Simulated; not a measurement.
# Na_Sr (+1) in a 54-atom cell of SrO (Fm-3m), part 2 of 2

One charge state (+1) of a substitutional impurity in SrO (Fm-3m), run in a cell of 54 host atoms with 1 Sr taken out and 1 Na put in.

Plane-wave PAW DFT, r2SCAN; relaxation and single points of a defect supercell at fixed charge in a uniform background.

So far: The structure; Geometry, r2SCAN.

### Step 3. Single point

Level of this step: plane-wave PAW DFT, r2SCAN; single point of a charged defect supercell on the structure relaxed with r2SCAN; PAW set soft_1.

The relaxed structure is kept and the sampling changed to a 2×2×2 shifted mesh. This run also reports how far each state near the gap is spread, and the spin density at the nuclei.

The sampling is now a 2×2×2 shifted mesh.

Contents of qp1_M2.point/input.yaml:

```yaml
crystal:
  checkpoint: "../qp1_M2.relax.run"
  host: checkpoint
total_charge: 1
basis:
  ecutwfc: 500
  xc_grid: 2
hamiltonian:
  xc: r2scan
  pseudopotentials: { kind: paw, paw: { folder: soft_1 } }
kpoints:
  mp_grid: { grid: [2, 2, 2], shift: [0.5, 0.5, 0.5] }
magnetization:
  spin_polarized: true
  initial_magnetization: 2
  spin_locking: { lock_magnetization: hard }
scf:
  occupations: { method: fermi_dirac, width: 0.01 }
  max_iter: 60
output:
  forces: true
  eigenvalues: true
  charged_corrections:
    epsilon: 3.86
    static_epsilon: 21.43
    defect_position: [0.5, 0.5, 0.5]
  eigenstates: { localisation: true }
  populations: true
  efg: {}
  band_densities: [{ bands: [v1, v1] }, { bands: [c1, c1] }]
  write_density: true
  write_potential: true
  volumetric_format: npy
checkpoint:
  read: "../qp1_M2.relax.run"
  write: "../qp1_M2.point.run"
  compress: false
  write_wavefunctions: false
  write_every: 100000
```

Run with:

```bash
$ dft run input.yaml --threads 4 --pin off --max-ram 15073MiB --backend cpu --events-out ev --progress --plain --runs-dir out
```

Numbers of over 12 decimals in the logs are rounded to 6 here.

What it wrote:

```text
[...]
crystal.checkpoint: the structure is that of <dir>, a `relax` run, at its step 5: its result, under r2scan at a charge of 1 e; 54 atoms read, 0 with a starting moment; crystal.structure_sha256 for this input is
Sr: output.efg is read without spin–orbit coupling, which moves field gradients at and beside such atoms by some per cent and up to a factor of two; PAW files take it under magnetization.noncollinear and magnetization.spin_orbit
[...]
Crystal: 54 atoms, lattice volume = 927.516 Å³
Basis set: ecut = 500 eV, 23505 PW (Γ), exchange–correlation on 160×160×160 points (8 copies of the dense FFT grid, shifted against one another)
Bands: 270, of which v1, the nominal top of the filled ones, is band 215 counted from 1 (214 counted from 0)
Symmetry: 1 space group operations
[...]
k-points: 4 of 8 (time reversal used)
[...]
Stability of the state it starts from, as read at its close in the collinear treatment: not read, because the mixer in use, unlike msr1, does not test its closes by its own steps (another_mixer); its run was given moments
Starting moments: Σ|m| = 2 μB on 54 of 54 sites; this step starts from the density that it was given
[...]
SCF iter   1: F=—  HF=-109367.136026 eV  |F-HF|=—  |Δ(HF+E_count)|=         —  Δρ=5.45e-4 (↑2.35e-4 ↓5.45e-4)  dr2=4.38e-3  dr2_τ=6.69e-5  dr2_m=7.08e-4  M=2.000 μB ∫|m|=2.400 μB  β_m=1.20  ethr=8.32e-7  ⟨swp⟩=13.1  Hψ=20266  notcnv=0  defer=37
[...]
spin=Collinear: Kerker preconditioning applied to the charge; magnetization (m = ρ↑ − ρ↓) channel mixes plain (no charge-response kernel on spin).
SCF iter   2: F=—  HF=-109367.135885 eV  |F-HF|=—  |Δ(HF+E_count)|=   1.41e-4  Δρ=2.34e-4 (↑1.82e-4 ↓2.34e-4)  dr2=2.06e-3  dr2_τ=9.21e-6  dr2_m=2.52e-5  M=2.000 μB ∫|m|=2.392 μB  β_m=1.20  ethr=8.32e-7  ⟨swp⟩=2.9  Hψ=3914  notcnv=0  defer=19  κ⁻¹=1.0e0(r=1)
[...]
SCF iter  16: F=-109367.137601 eV  HF=-109367.137601 eV  |F-HF|=7.52e-9  |Δ(HF+E_count)|=   1.66e-9  Δρ=9.45e-7 (↑9.45e-7 ↓9.41e-7)  dr2=3.18e-8  dr2_τ=3.67e-10  dr2_m=1.54e-10  M=2.000 μB ∫|m|=2.385 μB  ethr=1.34e-11  ⟨swp⟩=7.4  Hψ=11253  notcnv=0
SCF 1 converged in 16 iterations: F = -109367.137601 eV  dr2 = 3.18e-8
[...]
this state was not tested for a lower state beside it, because the mixer in use, unlike msr1, does not test its closes by its own steps (another_mixer; see scf.mixing.algorithm and scf.lower_state_search)
SCF converged after 16 iterations
Magnetization: 2.0000 μB (216.0000 up, 214.0000 down)
Absolute magnetization: 2.3802 μB (∫|ρ↑−ρ↓|, with the PAW one-centre terms)
[...]
Per-site moments (μB) at R_I (Å): [(-0.00134524, 1.063946), (0.134277, 1.064899), (-0.00124219, 1.063536), [... 51 left out ...]
Free energy (F): -109367.137601 eV
[...]
Internal energy: -109367.123536 eV  (E = F + TS)
E sigma→0 (E₀):  -109367.130568 eV
Entropy (-TS):   -0.014065 eV (-0.260 meV/atom)
Fermi energy:    7.114762 (↑ 9.233060, ↓ 7.114759) eV
[...]
--- Forces (eV/Å), atoms counted from 1 ---
  atom   1  Sr    -0.00299330    -0.00239368    -0.00401716
  atom   2  O      0.00021019    -0.00401420    -0.00031888
  [... 12 atoms left out ...]
  atom  15  Sr    -0.00550583     0.00366680     0.00199986
  [... 11 atoms left out ...]
  atom  27  Na     0.00027416    -0.00027329    -0.00035084
  [... 2 atoms left out ...]
  atom  30  O     -0.00005990     0.00169860    -0.00588126
  atom  31  Sr     0.00157622     0.00933203    -0.00511161
  [... 2 atoms left out ...]
  atom  34  O     -0.00010336    -0.00732084     0.00054881
  [... 1 atom left out ...]
  atom  36  O      0.00508250     0.00178350    -0.00075536
  [... 6 atoms left out ...]
  atom  43  Sr     0.00790774    -0.00150810    -0.00435830
  [... 2 atoms left out ...]
  atom  46  O     -0.00757308     0.00069075     0.00125614
  [... 1 atom left out ...]
  atom  48  O      0.00054142     0.00499094    -0.00031345
  [... 3 atoms left out ...]
  atom  52  O     -0.00021211     0.00109844     0.00522151
  [... 2 atoms left out ...]
  max |Σ_I F_I| component: 5.75e-3 eV/Å
--- PAW observables at the nuclei: V_zz in 10²¹ V/m², potentials from the cell's mean, atoms counted from 1 ---
  [... 28 lines on atoms farther from the defect left out ...]
  atom  15  Sr V_zz =    +0.756836   η = 0.8061   by run symmetry: allowed
            electrostatic potential = -5510.951512 V   contact ρ = 414135.703792 e/Å³   contact ρ_s (e/Å³): all electrons -0.168652, valence -0.165823
  [... 22 lines on atoms farther from the defect left out ...]
  atom  27  Na V_zz =    -0.005412   η = 0.3016   by run symmetry: allowed
[...]
atom  30  O  V_zz =    +1.848651   η = 0.8197   by run symmetry: allowed
[...]
atom  31  Sr V_zz =    +0.756220   η = 0.8213   by run symmetry: allowed
[...]
atom  34  O  V_zz =    +1.864549   η = 0.8073   by run symmetry: allowed
[...]
atom  36  O  V_zz =    +1.842613   η = 0.8184   by run symmetry: allowed
[...]
atom  43  Sr V_zz =    +0.773787   η = 0.7619   by run symmetry: allowed
[...]
atom  46  O  V_zz =    +1.839372   η = 0.8227   by run symmetry: allowed
[...]
atom  48  O  V_zz =    +1.849616   η = 0.8111   by run symmetry: allowed
[...]
atom  52  O  V_zz =    +1.859908   η = 0.8209   by run symmetry: allowed
[...]
--- Charged-cell corrections in eV (Makov–Payne, q = +1.000 e, ε = 3.860 of the electrons, 21.430 with the ions) ---
[...]
E_corr1          = +0.552417  (monopole, q²α_M/2εL)
  F Makov-Payne    = n/a  (the rows are of the electrons' constant alone; dft place-levels tells what screens the charge)
[...]
--- Band table (eV; the first three rows and the last of 8) ---
[...]
[... further k-points left out ...]
--- Löwdin populations: 54 sites ---
  site symbol       q [e]    m [muB]
     0     Sr      8.3267    -0.0023
     1      O      7.3063     0.1406
  [... 12 atoms left out ...]
    14     Sr      8.3201    -0.0031
  [... 11 atoms left out ...]
    26     Na      8.3502    -0.0091
  [... 2 atoms left out ...]
    29      O      7.2996     0.1308
    30     Sr      8.3201    -0.0031
  [... 2 atoms left out ...]
    33      O      7.2994     0.1311
  [... 1 atom left out ...]
    35      O      7.2997     0.1305
  [... 6 atoms left out ...]
    42     Sr      8.3201    -0.0031
  [... 2 atoms left out ...]
    45      O      7.2998     0.1303
  [... 1 atom left out ...]
    47      O      7.3000     0.1300
  [... 3 atoms left out ...]
    51      O      7.2990     0.1318
  [... 2 atoms left out ...]
  spilling = 0.017086 (of n_electrons = 430.000000)
--- Band densities, each state counted as filled ---
  window                                       electrons  max residual (eV)  cut levels
  bands: [v1, v1]                    1.000000 + 1.000000             3.1e-5           2
  bands: [c1, c1]                    1.000000 + 1.000000             3.1e-5           2
```

Wall time 5.7 min (4 threads of Arm Neoverse V2, shared host); peak memory 6.4 GiB; 21 min of CPU time.

Under r2SCAN at a 2×2×2 shifted mesh the largest force component on this structure is 0.02 eV/Å.

States next to the filling edge at the first k-point, on the run's own zero (eigenstates.tsv). The participation number counts the atoms that a state is spread over, of 54; bands count from 0.

```csv
spin,band,energy (eV),occupation,participation,largest share on,share
down,208,7.061,1.00,22.4,O18,0.06
down,209,7.068,0.99,23.8,O54,0.07
down,210,7.068,0.99,23.8,O14,0.07
down,211,7.099,0.82,24.1,O36,0.08
down,212,7.100,0.82,24.1,O2,0.07
down,213,7.110,0.61,22.3,O4,0.05
down,214,7.202,0.00,24.6,O36,0.07
down,215,7.202,0.00,24.6,O2,0.07
down,216,11.672,0.00,47.3,Sr1,0.03
down,217,11.680,0.00,47.4,Sr19,0.03
down,218,11.680,0.00,47.5,Sr23,0.03
up,210,6.937,1.00,19.0,O50,0.08
up,211,6.944,1.00,22.3,O22,0.08
up,212,6.944,1.00,22.5,O50,0.07
up,213,6.979,1.00,25.3,O22,0.06
up,214,7.031,1.00,23.7,O28,0.06
up,215,7.031,1.00,23.7,O22,0.06
up,216,11.674,0.00,47.3,Sr1,0.03
up,217,11.680,0.00,47.4,Sr19,0.03
up,218,11.681,0.00,47.5,Sr23,0.03
up,219,12.129,0.00,52.1,Na27,0.04
up,220,12.183,0.00,47.0,Sr17,0.03
```

Löwdin populations of the atoms near the centre, and their excess over far atoms of the same element, which can also hold differences between inequivalent host sites (the log counts sites from 0):

```csv
atom,distance from the centre (Å),electrons,excess
Na27,0.00,8.350,-
O34,2.65,7.299,-0.030
O52,2.65,7.299,-0.031
O36,2.66,7.300,-0.030
O46,2.66,7.300,-0.030
O30,2.66,7.300,-0.030
O48,2.66,7.300,-0.030
Sr31,3.61,8.320,-0.005
```

The largest moments in the atoms' spheres: O2 0.13, O52 0.12, O34 0.12, O30 0.12, O36 0.12, O46 0.12 μB.

Contact couplings A = (2/3) μ0 ge μB gN μN ρs / (2S h), for each element's most abundant magnetic isotope:

```csv
atom,isotope,distance from the centre (Å),contact spin density (e/Å³),A (MHz)
Na27,23Na,0.00,-0.0718,-6.3
O2,17O,7.74,0.118,-5.3
O52,17O,2.65,0.105,-4.7
O34,17O,2.65,0.104,-4.7
O30,17O,2.66,0.104,-4.7
O36,17O,2.66,0.104,-4.7
O46,17O,2.66,0.104,-4.7
O48,17O,2.66,0.104,-4.6
O14,17O,5.77,0.0649,-2.9
O24,17O,5.77,0.0646,-2.9
```

Spin density in the ac plane at fractional y = 0.500, through the centre, with atoms of Sr and Na within 0.45 Å of it.

Ten even steps from '0' (-1.36 × 1e-3 e/Å³) to '9' (1.12 × 1e-3 e/Å³), each cell a mean:
```
4444444454444433344544444444444
4445444445444444334544455444444
4458844444445676434444455544444
4445743443344555444444444444444
4444348744343333565444444345444
4444447854444433565444444445544
4554444444444433344445554444444
4444433444344433334444444444444
4444434444434433334444444444454
4445543444444444334444455444454
3446643333334544433333456544333
3345643333333430143333345445433
3334446543333342244333333357543
4444346644444334454444443356544
4554444544455433344444444344444
4444444444444433334434444334444
4444444455444433344443444334454
4445444455444443334444455444455
4455544444445664334444479734444
4444443444444554344333446534444
4444345544444445665444443379644
4444445544444434565444444457644
4444444444455433344444544444444
4444444444444433344444444444444
```
Columns run along a (10.9 Å), rows up along c (10.9 Å). Atoms in or near the plane, at fractional coordinates: Sr at (0.17, 0.17), Sr at (0.17, 0.50), Sr at (0.17, 0.83), Sr at (0.50, 0.17), Na at (0.50, 0.50), Sr at (0.50, 0.83), Sr at (0.83, 0.17), Sr at (0.83, 0.50), Sr at (0.83, 0.83).

Electrostatic potential energy in the ac plane at fractional y = 0.500, through the centre, with atoms of Sr and Na within 0.45 Å of it. With pseudopotentials it is smooth inside the atoms' cores, unlike the true potential.

Values in eV, 13 rows by 16 columns, each cell a mean:
```
   9    3    3    8   11   10    5    2    7   11   11    6    1    4   10   11
   8  -21  -93  -37    7    9   -5  -82  -60    2   10    3  -57  -89  -12    9
  10   -2  -82  -95   -6    9    5  -54 -112  -22    8    8  -21 -103  -55    4
  11   10    4   -5    3   10   11    7   -4    0    8   11    9    1   -2    6
   9    7    7    9   11   11   11   10   11   11   10    8    7    8   10   11
   7  -15  -55  -12    9   11    7  -15   -4   10   11    2  -39  -42    3   10
   9  -10 -113  -99   -3   10    9  -35  -62    1   11    6  -50 -132  -46    6
  11    9   -7  -26   -1    9   11    8   -3    5   11   11    5  -20  -16    5
  10   10    9    9    9   10    9   10   11   11   11   10    9    9    9   10
   7   -6  -16    4   11    9    0  -21   -4    9   10    4  -17  -12    7   11
   8  -24 -126  -70    3    9   -3 -100 -109   -9    9    4  -66 -127  -31    8
  10    5  -39  -60   -4    9    9  -15  -62  -16    7   10   -3  -55  -33    4
  11   11    9    6    7   10   11   10    7    6    9   11   10    8    6    8
```
Columns run along a (10.9 Å; values clipped at the 3rd and 97th percentile), rows up along c (10.9 Å). Atoms in or near the plane, at fractional coordinates: Sr at (0.17, 0.17), Sr at (0.17, 0.50), Sr at (0.17, 0.83), Sr at (0.50, 0.17), Na at (0.50, 0.50), Sr at (0.50, 0.83), Sr at (0.83, 0.17), Sr at (0.83, 0.50), Sr at (0.83, 0.83).

Valence density in the ac plane at fractional y = 0.500, through the centre, with atoms of Sr and Na within 0.45 Å of it. It is the smooth field of the valence electrons, not physical close to the nuclei.

Ten steps, logarithmic in the rise over the least value, from '0' (0 e/Å³) to '9' (17 e/Å³), each cell a mean:
```
0001000000000100000000011000000
0123321000002333100000133321000
0135554200012455420000245553100
0035555420002455552000145555310
0013555531001355554100024555420
0001345531000134553200002355420
0000012220000001222100000122210
0000000000000000000000000000000
0001100000000000000000011000000
0123331000000110000000133320000
0135554200000366410000245553100
0035555420000389950000145555310
0013555531000158961000024555420
0001345431000003431000002455420
0000012210000000000000000122210
0000000000000000000000000000000
0001000000000110000000011000000
0123331000002343200000134321000
0135554200012555531000245553100
0135555420002455553000145555310
0014555531000355554100024555420
0001345431000024543100002345420
0000012210000001221100000012210
0000000000000000000000000000000
```
Columns run along a (10.9 Å), rows up along c (10.9 Å). Atoms in or near the plane, at fractional coordinates: Sr at (0.17, 0.17), Sr at (0.17, 0.50), Sr at (0.17, 0.83), Sr at (0.50, 0.17), Na at (0.50, 0.50), Sr at (0.50, 0.83), Sr at (0.83, 0.17), Sr at (0.83, 0.50), Sr at (0.83, 0.83).

From the caveats of place-levels on the r2SCAN run of this state at a 2×2×2 shifted mesh, each cut to its opening words:

- charge +1 (2 μB): it parts from the run at its places by a charge that spreads by about 4.3 Å along one vector (1.5 Å or more is wide), by its potential at epsilon 3.86, taken [...]
- charge +1 (2 μB): a band-filling correction moves a carrier to the host's band edge, which changes its energy by -0.074 eV
- charge +1 (2 μB): its alignment with the host at atomic sites is doubtful: the cell is too small to show whether the defect's potential has decayed: take a larger one
- charge +1 (2 μB): flagged: stability check not made

### Step 4. Outcome

```yaml
charge: +1
total_moment: 2.00 μB, locked in the input
energy_gained_in_the_first_finished_relaxation_of_this_state_as_set_up: 0.61 eV, from the randomly displaced start
largest_displacement_from_the_ideal_sites: 0.08 Å
neighbours_of_na27: O 2.66, O 2.66, O 2.66, O 2.66, O 2.66, O 2.66 Å
move_of_na27_off_its_site: 0.00 Å
states_at_the_filling_edge: filled in part
largest_moment_in_an_atom_s_sphere: 0.13 μB on O2; 6 others come within a tenth of that
```

**Reading.** At charge +1 the cell relaxes by 0.61 eV from its start (a figure that depends in part on that start) in its first finished relaxation; after the last one (r2SCAN) atoms stand up to 0.08 Å from the ideal sites. place-levels (r2SCAN) holds charge +1 at 2 μB (lowest) and 0 μB (0.05 eV over the lowest), and puts (+1/0) at 0.00 eV (with band filling) above the valence top, with a gap of 3.80 eV. The energy fell by 0.610 eV from the randomly displaced start; against the sites as typed, O48 ends farthest off, by 0.08 Å, once the mean shift is taken out. Against a neutral run at the same places, place-levels reads the difference in charge as wide (4.32 Å where it is widest against the cell, wide from 1.55 Å); the carrier so read can be that of either run. Under r2SCAN at a 2×2×2 shifted mesh, some levels at the filling edge are filled in part, under a smearing of 0.01 eV. Under r2SCAN at a 2×2×2 shifted mesh, the place-levels run that reads this state adds a band-filling term of -0.07 eV, which it does where it finds carriers beyond a band edge of the host. Under r2SCAN the spin or a carrier reads as spread out; as far as it is, those hyperfine couplings shrink as the cell grows and aren't those of a centre alone. Limits: r2SCAN makes the gap too small and tends to spread out bound carriers.

[Logs are printed without paths, hosts, clocks, repeated set-up lines and the standing remarks that a program may print on its own settings, such as how far it seeks lower states.]

[Hosts, paths, dates, database ids (printed as entryN), source tags and the programs' standing remarks are cut or masked in the printed files.]

[A defect's name tells the site on which it was built; relaxed atoms can leave that site.]

[For some hosts the program warned that the k-mesh of the response run may be too coarse for force constants and the static dielectric constant; such warnings are not shown here.]
